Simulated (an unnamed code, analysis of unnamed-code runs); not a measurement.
**Where NiV (split vacancy) puts its levels in the gap of C (Fd-3m)**

Charge states of NiV (split vacancy) in C (Fd-3m), set against the band edges. Model: a cell of 64 host atoms with 2 C taken out and 1 Ni put in.

Method: place-levels on LDA runs: charge-transition levels and formation energies with image-charge correction and potential alignment at the atomic sites, in the unnamed code.

The experiments to compare with:

For C, diamond (bulk crystal), “Fermi level pinning by defects can explain the large reported carbon 1s binding energy variations in diamond” (2019, arxiv:1902.02958) quotes earlier work: band gap (band gap, experimental literature value) 5.5 eV [literature value quoted in passing in the introduction; temperature not stated].

### Step 1. The structure

The cell holds 63 atoms: 62 C and 1 Ni. Its edges and angles: a = 7.063 Å, b = 7.063 Å, c = 7.063 Å, α = 90.0°, β = 90.0°, γ = 90.0°. It derives from C (space group Fd-3m). Nearest the centre at fractional (0.438, 0.438, 0.562): Ni63 at 0.00 Å, C59 at 1.92 Å, C26 at 1.92 Å, C22 at 1.92 Å, C41 at 1.92 Å, C37 at 1.92 Å, C12 at 1.92 Å, C27 at 2.61 Å.

As a file:

```xyz
63
Lattice="7.0635 0.0000 0.0000 0.0000 7.0635 0.0000 0.0000 0.0000 7.0635" Properties=species:S:1:pos:R:3 pbc="T T T"
C     0.0000    0.0000    0.0000
C     0.0000    1.7659    1.7659
C     1.7659    0.0000    1.7659
C     1.7659    1.7659    0.0000
C     0.8829    0.8829    0.8829
C     0.8829    2.6488    2.6488
C     2.6488    0.8829    2.6488
C     2.6488    2.6488    0.8829
C     0.0000    0.0000    3.5317
C     0.0000    1.7659    5.2976
C     1.7659    0.0000    5.2976
C     1.7659    1.7659    3.5317
C     0.8829    0.8829    4.4147
C     0.8829    2.6488    6.1805
C     2.6488    0.8829    6.1805
C     0.0000    3.5317    0.0000
C     0.0000    5.2976    1.7659
C     1.7659    3.5317    1.7659
C     1.7659    5.2976    0.0000
C     0.8829    4.4147    0.8829
C     0.8829    6.1805    2.6488
C     2.6488    4.4147    2.6488
C     2.6488    6.1805    0.8829
C     0.0000    3.5317    3.5317
C     0.0000    5.2976    5.2976
C     1.7659    3.5317    5.2976
C     1.7659    5.2976    3.5317
C     0.8829    4.4147    4.4147
C     0.8829    6.1805    6.1805
C     2.6488    4.4147    6.1805
C     2.6488    6.1805    4.4147
C     3.5317    0.0000    0.0000
C     3.5317    1.7659    1.7659
C     5.2976    0.0000    1.7659
C     5.2976    1.7659    0.0000
C     4.4147    0.8829    0.8829
C     4.4147    2.6488    2.6488
C     6.1805    0.8829    2.6488
C     6.1805    2.6488    0.8829
C     3.5317    0.0000    3.5317
C     3.5317    1.7659    5.2976
C     5.2976    0.0000    5.2976
C     5.2976    1.7659    3.5317
C     4.4147    0.8829    4.4147
C     4.4147    2.6488    6.1805
C     6.1805    0.8829    6.1805
C     6.1805    2.6488    4.4147
C     3.5317    3.5317    0.0000
C     3.5317    5.2976    1.7659
C     5.2976    3.5317    1.7659
C     5.2976    5.2976    0.0000
C     4.4147    4.4147    0.8829
C     4.4147    6.1805    2.6488
C     6.1805    4.4147    2.6488
C     6.1805    6.1805    0.8829
C     3.5317    5.2976    5.2976
C     5.2976    3.5317    5.2976
C     5.2976    5.2976    3.5317
C     4.4147    4.4147    4.4147
C     4.4147    6.1805    6.1805
C     6.1805    4.4147    6.1805
C     6.1805    6.1805    4.4147
Ni    3.0903    3.0903    3.9732
```

Known beforehand: the electronic dielectric constant, 5.87, and the static one, 5.87, from a response run on this crystal (DFPT, PBEsol) at that run's own cell.

The cell's shortest repeat is 7.1 Å.

### Step 2. What was run first

Levels follow from differences of total energies between charge states, each relaxed by itself.

Random displacements of about 0.05 Å break the site symmetry at the start, so that the relaxation can reach a distorted minimum if there is one. Forces are taken at the zone centre alone. The cell holds 1 electron more than the neutral one, with a uniform background that keeps it neutral on the whole. The electron count is odd, so at least one spin is unpaired; this run locks the moment at 1 μB.

The sampling was tested on the host first: at the k-points planned (1x1x1 Gamma-centred) its energy lies 0.093 eV an atom from the dense-mesh value, so the final energies take a denser sampling.

One state's input; the others differ in charge, spin, start and seed, and in occupations where the table says so.

Input file qm1_M1.relax_smeared/input.yaml:

```yaml
crystal:
  lattice:
    - [3.53172939, 0.0, 0.0]
    - [0.0, 3.53172939, 0.0]
    - [0.0, 0.0, 3.53172939]
  atoms:
    - { symbol: C, position: [0.0, 0.0, 0.0] }
    - { symbol: C, position: [0.0, 0.5, 0.5] }
    - { symbol: C, position: [0.5, 0.0, 0.5] }
    - { symbol: C, position: [0.5, 0.5, 0.0] }
    - { symbol: C, position: [0.25, 0.25, 0.25] }
    - { symbol: C, position: [0.25, 0.75, 0.75] }
    - { symbol: C, position: [0.75, 0.25, 0.75] }
    - { symbol: C, position: [0.75, 0.75, 0.25] }
  supercell: [2, 2, 2]
  defects:
    - { vacancy: 56 }
    - { vacancy: 15 }
    - { interstitial: { symbol: Ni, position: [0.4375, 0.4375, 0.5625] } }
total_charge: -1
basis:
  ecutwfc: 420
  xc_grid: 2
hamiltonian:
  xc: lda
kpoints:
  mp_grid: { grid: [1, 1, 1] }
magnetization:
  spin_polarized: true
  initial_magnetization: 1
  spin_locking: { lock_magnetization: hard }
scf:
  occupations: { method: fermi_dirac, width: 0.01 }
  max_iter: 60
output:
  forces: true
  charged_corrections:
    epsilon: 5.87
    static_epsilon: 5.87
    defect_position: [0.4375, 0.4375, 0.5625]
relax:
  f_tol: 0.01
  max_steps: 80
  random_displacement: { amplitude: 0.05, seed: 7882 }
checkpoint:
  write: "../qm1_M1.relax_smeared.run"
  compress: false
  write_wavefunctions: true
  write_every: 100000
```

Started as:

```
dft run input.yaml --threads 4 --pin off --max-ram 8478MiB --backend cpu --events-out ev --progress --plain --runs-dir out
```

The relaxed structure is kept and the sampling changed to a 2×2×2 shifted mesh.

The run of this state that the levels use, under LDA:

Input file qm1_M1.point/input.yaml:

```yaml
crystal:
  checkpoint: "../qm1_M1.relax_smeared.run"
  host: checkpoint
total_charge: -1
basis:
  ecutwfc: 420
  xc_grid: 2
hamiltonian:
  xc: lda
kpoints:
  mp_grid: { grid: [2, 2, 2], shift: [0.5, 0.5, 0.5] }
magnetization:
  spin_polarized: true
  initial_magnetization: 1
  spin_locking: { lock_magnetization: hard }
scf:
  occupations: { method: fermi_dirac, width: 0.01 }
  max_iter: 60
output:
  forces: true
  eigenvalues: true
  charged_corrections:
    epsilon: 5.87
    static_epsilon: 5.87
    defect_position: [0.4375, 0.4375, 0.5625]
  eigenstates: { localisation: true }
  populations: true
  efg: {}
  band_densities: [{ bands: [v1, v1] }, { bands: [c1, c1] }]
  write_density: true
  write_potential: true
  volumetric_format: npy
checkpoint:
  write: "../qm1_M1.point.run"
  compress: false
  write_wavefunctions: false
  write_every: 100000
```

Relaxations under LDA at the zone centre alone; times on 4 threads of Arm Neoverse V1, shared host:

```
charge  moment (μB)  occupations    outcome  steps  largest displacement against the far atoms (Å)  time
    −1            1  fermi-dirac  converged      6                                            0.08  44 s
     0            2  fermi-dirac  converged      6                                            0.08  29 s
```

Single points under LDA at a 2×2×2 shifted mesh; times on 4 threads of Arm Neoverse V1, shared host:

| charge | moment (μB) | occupations | outcome | time |
| --- | --- | --- | --- | --- |
| −1 | 1 | fermi-dirac | converged | 65 s |
| 0 | 2 | fermi-dirac | converged | 64 s |

Distances (Å) from the ideal centre to the nearest atoms after relaxation with LDA:

```
charge  moment (μB)       1.      2.      3.      4.      5.      6.
    −1            1  Ni 0.01  C 1.96  C 1.97  C 1.97  C 1.97  C 1.97
     0            2  Ni 0.01  C 1.98  C 1.98  C 1.98  C 1.99  C 1.99
```

### Step 3. Placing the levels, LDA

A charged cell interacts with its images and the background, and its potential has another zero than the host's. place-levels removes the first by a point-charge model, screened by the static dielectric constant since the ions have relaxed around the charge, and the second by comparing potentials at atoms far from the defect.

The host is a run of the defect-free crystal in the same cutoffs, grids and k-points, so that basis and sampling errors cancel in part in the differences. The host is run in a cell of 8 atoms on a matching mesh. Its band edges are searched through the zone by a band path, so the gap is smaller than, or equal to, that on the mesh. Chemical potentials are energies per atom of C (diamond) and Ni (fcc), run with the same functional and cutoff. Carbon is taken as diamond, which semilocal functionals can put about 0.1 eV an atom over graphite.

Input file levels.point.yaml:

```yaml
host:
  run: host.point.run
states: [qm1_M1.point.run, q0_M2.point.run]
geometry_from:
  qm1_M1.point.run: qm1_M1.relax_smeared.run
  q0_M2.point.run: q0_M2.relax_smeared.run
chemical_potentials:
  C:
    energy: -242.992617
    dataset: <sha256 of the dataset>
  Ni:
    energy: -5773.377163
    dataset: <sha256 of the dataset>
epsilon: 5.87
static_epsilon: 5.87
vertical:
  - { from: qm1_M1.point.run, to: qm1_M1.point_neutral.run }
```

Started as:

```
dft place-levels levels.point.yaml -- --threads 4 --pin off --max-ram 8478MiB
```

What it wrote:

```text
[... repeated set-up lines and file paths are left out, and long positions are rounded to six places ...]
(0/-1) 0.545 eV above the valence edge, 3.625 eV under the conduction edge
formation energy of charge 0: +6.121 eV with the Fermi level at the valence edge
formation energy of charge -1: +6.666 eV with the Fermi level at the valence edge
vertical -1 to 0: no energy, since no alignment is typed
  the change from vertical[0].from (qm1_M1.point.run) to vertical[0].to (qm1_M1.point_neutral.run): by its potential at epsilon 5.87 it stands at 0.438 0.438 0.562, with an rms radius of about 2.7 Å (1.6 1.6 1.6 Å across the planes of the cell's vectors); [...]
  edges by lda, gap 4.170 eV; the host is sampled to repeats of 19.98 Å
  the defect's cells are sampled to repeats of 19.98 Å, like sampling
  charge 0: +0.000 eV for its dipole among its images, +0.000 omitted
  charge -1: -20818.6688 eV with its correction of +0.348 eV, at epsilon 5.87, aligned at sites: +0.1449 eV, mean over 32 atomic sites at or beyond 3.53 Å from the defect at [0.4375, 0.4375, 0.5625], with +0.004364 for the charge's moments and without [...]
  states[0] (qm1_M1.point.run): levels filled in part (TS 0.005 eV): its energy is of no whole electron's
  of states[1] (q0_M2.point.run): its moments are held at its close (magnetization.spin_locking), by a field of 0.171 eV a Bohr magneton, and its energy and levels are of the state that this holds: a run that lets them go can end lower; [...]
  of states[0] (qm1_M1.point.run): it parts from the run at its places by a charge that spreads by about 1.6 Å along one vector (1.2 Å or more is wide), by its potential at epsilon 5.87, taken for that of held ions (one typed too small widens it), where the [...]
  vertical[0].from (qm1_M1.point.run): levels filled in part (TS 0.005 eV): its energy is of no whole electron's
  of vertical[0].from (qm1_M1.point.run): its moments are held at its close (magnetization.spin_locking), by a field of 0.126 eV a Bohr magneton, and its energy and levels are of the state that this holds: a run that lets them go can end lower; [...]
  of vertical[0].to (qm1_M1.point_neutral.run): its moments are held at its close (magnetization.spin_locking), by a field of 0.180 eV a Bohr magneton, and its energy and levels are of the state that this holds: a run that lets them go can end lower; [...]
```

The job ended after 0.25 s (4 threads of Arm Neoverse V1, shared host).

Levels between the charges placed, in eV above the valence top:

```csv
,gap (eV),(0/−1)
LDA,4.17,0.55
```

Corrections by state:

```csv
charge,moment (μB),image terms and alignment (eV),band filling (eV),ε used,"over the lowest of its charge, as the program ranks them, band filling apart (eV)"
0,2.0,0.000,-,-,0.000
−1,1.0,0.348,-,5.87,0.000
```

The charged structures listed were also run neutral, and place-levels reads from each pair, by the potential or the spins, how wide the charge is by which they differ; that can be the carrier of either run.

| charge | rms radius (Å) | spread where it is widest against the cell (Å) | wide from (Å) | reading |
| --- | --- | --- | --- | --- |
| −1 | 2.7 | 1.57 | 1.22 | wide |

The neutral runs of these pairs need not share the spin of the lowest neutral state, and very wide values only mean spread over the cell.

From the program's caveats on the states, each cut to its opening words:

- charge 0 (2 μB): its moments are held at its close (magnetization.spin_locking), by a field of 0.171 eV a Bohr magneton, and its energy and levels are of the state that this [...]
- charge 0 (2 μB), −1 (1 μB): flagged: seeded moment not kept
- charge −1 (1 μB): it parts from the run at its places by a charge that spreads by about 1.6 Å along one vector (1.2 Å or more is wide), by its potential at epsilon 5.87, taken [...]
- charge −1 (1 μB): its moments are held at its close (magnetization.spin_locking), by a field of 0.126 eV a Bohr magneton, and its energy and levels are of the state that this [...]

Chemical potentials of the elements' reference phases, run alike. Formation energies (elemental references), with the Fermi level at the valence top and at the conduction bottom (gap 4.17 eV):

```
charge  at valence top (eV)  at conduction bottom (eV)  correction included (eV)
     0                 6.12                       6.12                      0.00
    −1                 6.67                       2.50                      0.35
```

(Fermi level (eV), lowest formation energy (eV)): (0.00, 6.12), (0.38, 6.12), (0.76, 5.91), (1.14, 5.53), (1.52, 5.15), (1.89, 4.77), (2.28, 4.39), (2.65, 4.01), (3.03, 3.63), (3.41, 3.25), (3.79, 2.87), (4.17, 2.50)

### Step 4. A changed set-up

In this try the input is made faulty on purpose, to show what that does.

Another version of the file is tried.

levels.try0.yaml is levels.point.yaml with these lines changed:

```diff
-  run: host.point.run
+  run: qm1_M1.point.run
```

Started as:

```
dft place-levels levels.try0.yaml -- --threads 4 --pin off --max-ram 8478MiB
```

What it wrote:

```text
Error: host (qm1_M1.point.run): the run's cell bears a charge of -1 e: a host is neutral
```

Wall time 0.08 s (4 threads of Arm Neoverse V1, shared host).

The change: a defect cell named as host.

The command refused this file.

### Step 5. Another choice

In this try the input is made faulty on purpose, to show what that does.

A choice is tested by changing it alone.

levels.try1.yaml is levels.point.yaml with these lines changed:

```diff
+defect_position:
+  qm1_M1.point.run: [0.5575, 0.5575, 0.6825]
```

Started as:

```
dft place-levels levels.try1.yaml -- --threads 4 --pin off --max-ram 8478MiB
```

What it wrote:

```text
(0/-1) 0.567 eV above the valence edge, 3.603 eV under the conduction edge
formation energy of charge 0: +6.121 eV with the Fermi level at the valence edge
formation energy of charge -1: +6.688 eV with the Fermi level at the valence edge
vertical -1 to 0: no energy, since no alignment is typed
  edges by lda, gap 4.170 eV; the host is sampled to repeats of 19.98 Å
[... the lines on each state left out ...]
```

It took 0.25 s on 4 threads of Arm Neoverse V1, shared host.

The change: the charge placed away from the defect.

Levels in eV above the valence top; the changed ones are not the defect's:

```
           gap (eV)  (0/−1)
  changed      4.17    0.57
as set up      4.17    0.55
```

The largest shift is 0.02 eV.

### Step 6. Summary of results

```json
{"gap of the host": "4.17 eV (LDA)", "level (0/minus 1)": "0.55 eV above the valence top", "lowest of the charges placed, just above the valence top (0.02 eV)": "0", "lowest of the charges placed, just below the conduction bottom (0.02 eV)": "−1", "lowest formation energy at mid-gap of the charges run, elemental references": "4.58 eV"}
```

Of the charges placed (−1 and 0), the lowest changes at 0.55 eV (0/−1) above the valence top, in a gap of 4.17 eV. Charges above 0 and below −1 were not placed, so these runs say nothing of levels that involve them. States placed: 0 at 2 μB; −1 at 1 μB. Other spin states or structures, where not listed, weren't placed. Ni is taken at its element; compounds, which aren't counted here, bound the chemical potentials and would shift these formation energies. What this leaves open: the images are only 7.1 Å apart; LDA makes the gap too small and tends to spread out bound carriers; force components of up to 0.36 eV/Å remain in a run at the final settings.

Comparison with the measured values:

| quantity | measured | LDA |
| --- | --- | --- |
| band gap (least gap of the host) (eV) | 5.5 | 4.17 (-1.33 eV) |

Measured values from arxiv:1902.02958 (2019).

**Verdict.** The band gap is off by -1.33 eV: a clear miss. Local and semilocal functionals usually give gaps below the measured ones. Zero-point and thermal motion shift the measured gap.

[Logs are printed without paths, hosts, clocks, repeated set-up lines and the standing remarks that a program may print on its own settings, such as how far it seeks lower states.]

[Hosts, paths, dates, database ids (printed as entryN), source tags and the programs' standing remarks are cut or masked in the printed files.]

[Where a table of states has a column of steps, it counts the stored structures, which are thinned; the runs took as many ionic steps or more.]

[A defect's name tells the site on which it was built; relaxed atoms can leave that site.]

[For some hosts the program warned that the k-mesh of the response run may be too coarse for force constants and the static dielectric constant; such warnings are not shown here.]
